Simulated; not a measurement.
Computed results, one entry a study. Some values are withheld and marked by numbers in brackets.

### Angle-resolved view of the (100) face of bcc Ba (6-atom slab)

The cell holds 6 atoms: 6 Ba. Its edges and angles: a = 5.013 Å, b = 5.013 Å, c = 28.532 Å, α = 90.0°, β = 90.0°, γ = 90.0°. It derives from Ba. How the cell was made: stoichiometric; both faces alike.; then relaxed. Regions: L1, 1 atom (1 Ba); L2, 1 atom (1 Ba); L3, 1 atom (1 Ba); mid, 1 atom (1 Ba); rest, 2 atoms (2 Ba). Vacuum lies along c.

| Quantity | Value |
| --- | --- |
| method | DFT, PBEsol, plane-wave PAW, default files, scalar-relativistic (and 1 further level or step) |
| program | unnamed code |
| settings of one run | cutoff 420 eV, 8×8×1 k-mesh, Fermi-Dirac occupations, smearing width 0.05 eV, photon energies (21.2, 40.8, 400, 1486.7, 9251.7) eV, gaussian fwhm 0.3 eV, lorentzian fwhm at zero 0.05 eV, sample temperature 300 K, light linear, emission gaussian fwhm 0.8 eV, DOS method Gaussian, spectral half width 0.15 eV, supercell matrix ([1, 0, 0], [0, 1, 0], [0, 0, 1]), primitive lattice ([5.013, 0.0, 0.0], [0.0, 5.013, 0.0], [0.0, 0.0, 28.5325]) Å, paw |
| cost | 3 runs, 38 s in all on 4 threads of Intel Xeon 6975P-C (Granite Rapids), shared host (the runs of this entry) |
| notes | The program’s warnings: gradients without spin orbit and xc potential rough in thin density. At 1486.7 eV the valence spectrum has its highest listed peak within 13 eV at 0.2 eV (Ba 5d*), and the deeper Ba 5p line at 13.8 eV is higher still (without the spin–orbit splitting that a measurement shows). Spin–orbit coupling is left out, which matters for the heavy atoms here. |
| work function | [1] |
| states held at the top | -0.68 eV at X (49 % on each face); 0.76 eV at Γ (44 % on each face); 0.82 eV at Γ (44 % on each face); 1.62 eV at M (48 % on each face) |

**Bands by layer and vacuum level of the (211) face of bcc Ba (8-atom slab)**

The cell holds 8 atoms: 8 Ba. Cell: a = 8.313 Å, b = 11.209 Å, c = 30.326 Å, α = 90.0°, β = 90.0°, γ = 160.7°. It derives from Ba. How the cell was made: stoichiometric; both faces alike.; then relaxed. Regions: L1, 1 atom (1 Ba); L2, 1 atom (1 Ba); L3, 1 atom (1 Ba); mid, 2 atoms (2 Ba); rest, 3 atoms (3 Ba). Vacuum lies along c.

```xyz
8
Lattice="8.3131 0.0000 0.0000 -10.5803 3.7023 0.0000 0.0000 0.0000 30.3258" Properties=species:S:1:pos:R:3
Ba   -0.1944    0.3175   21.8896
Ba    3.7851    0.6065   20.0901
Ba   -0.9653    1.5763   18.0687
Ba   -5.4791    2.1597   16.1862
Ba   -1.7004    2.7768   14.1396
Ba   -6.2142    3.3602   12.2572
Ba   -0.3843    0.6276   10.2357
Ba    3.5952    0.9167    8.4362
```

| Item | Value |
| --- | --- |
| method | DFT, PBEsol, plane-wave PAW, default files, scalar-relativistic (and 1 further level or step) |
| program | unnamed code |
| settings of one run | cutoff 420 eV, 14×14×1 k-mesh, Fermi-Dirac occupations, smearing width 0.05 eV, photon energies (21.2, 40.8, 1486.7, 5950, 9251.7) eV, gaussian fwhm 0.6 eV, lorentzian fwhm at zero 0.2 eV, lorentzian slope 0.05 eV per eV, sample temperature 300 K, light linear, analyser angle 10 deg from the beam (unpolarised) or the polarisation (linear), emission gaussian fwhm 0.2 eV, DOS method Gaussian, spectral half width 0.08 eV, supercell matrix ([1, 0, 0], [0, 1, 0], [0, 0, 1]), paw |
| cost | 3 runs, 4.6 min in all on 4 threads of Intel Xeon 6975P-C (Granite Rapids), shared host (the runs of this entry) |
| notes | The program’s warnings: gradients without spin orbit and xc potential rough in thin density. At 1486.7 eV the valence spectrum has its highest listed peak within 13 eV at 0.3 eV (Ba 5d*), and the deeper Ba 5p line at 14.0 eV is higher still (without the spin–orbit splitting that a measurement shows). Spin–orbit coupling is left out, which matters for the heavy atoms here. |
| work function | [2] |
| states held at the top | 0.18 eV at (½,½) (47 % on each face); 0.28 eV at (½,0) (46 % on each face); 2.31 eV at (½,0) (43 % on each face) |

**Question.** What are the withheld values?

[1] work function (Ba): 2.41 eV. The Fermi level of the (100) face of bcc Ba (6-atom slab) lies 2.41 eV below the vacuum.
[2] work function (Ba): 2.39 eV. The Fermi level of the (211) face of bcc Ba (8-atom slab) lies 2.39 eV below the vacuum.

[Logs are printed without paths, hosts, clocks, repeated set-up lines and the standing remarks that a program may print on its own settings, such as how far it seeks lower states.]

[Hosts, paths, dates, database ids (printed as entryN), source tags and the programs' standing remarks are cut or masked in the printed files.]

[Maps of the electrostatic potential energy from the program leave out the sawtooth potential of an applied field or a dipole correction, so their vacuum need not be flat; work functions include it.]
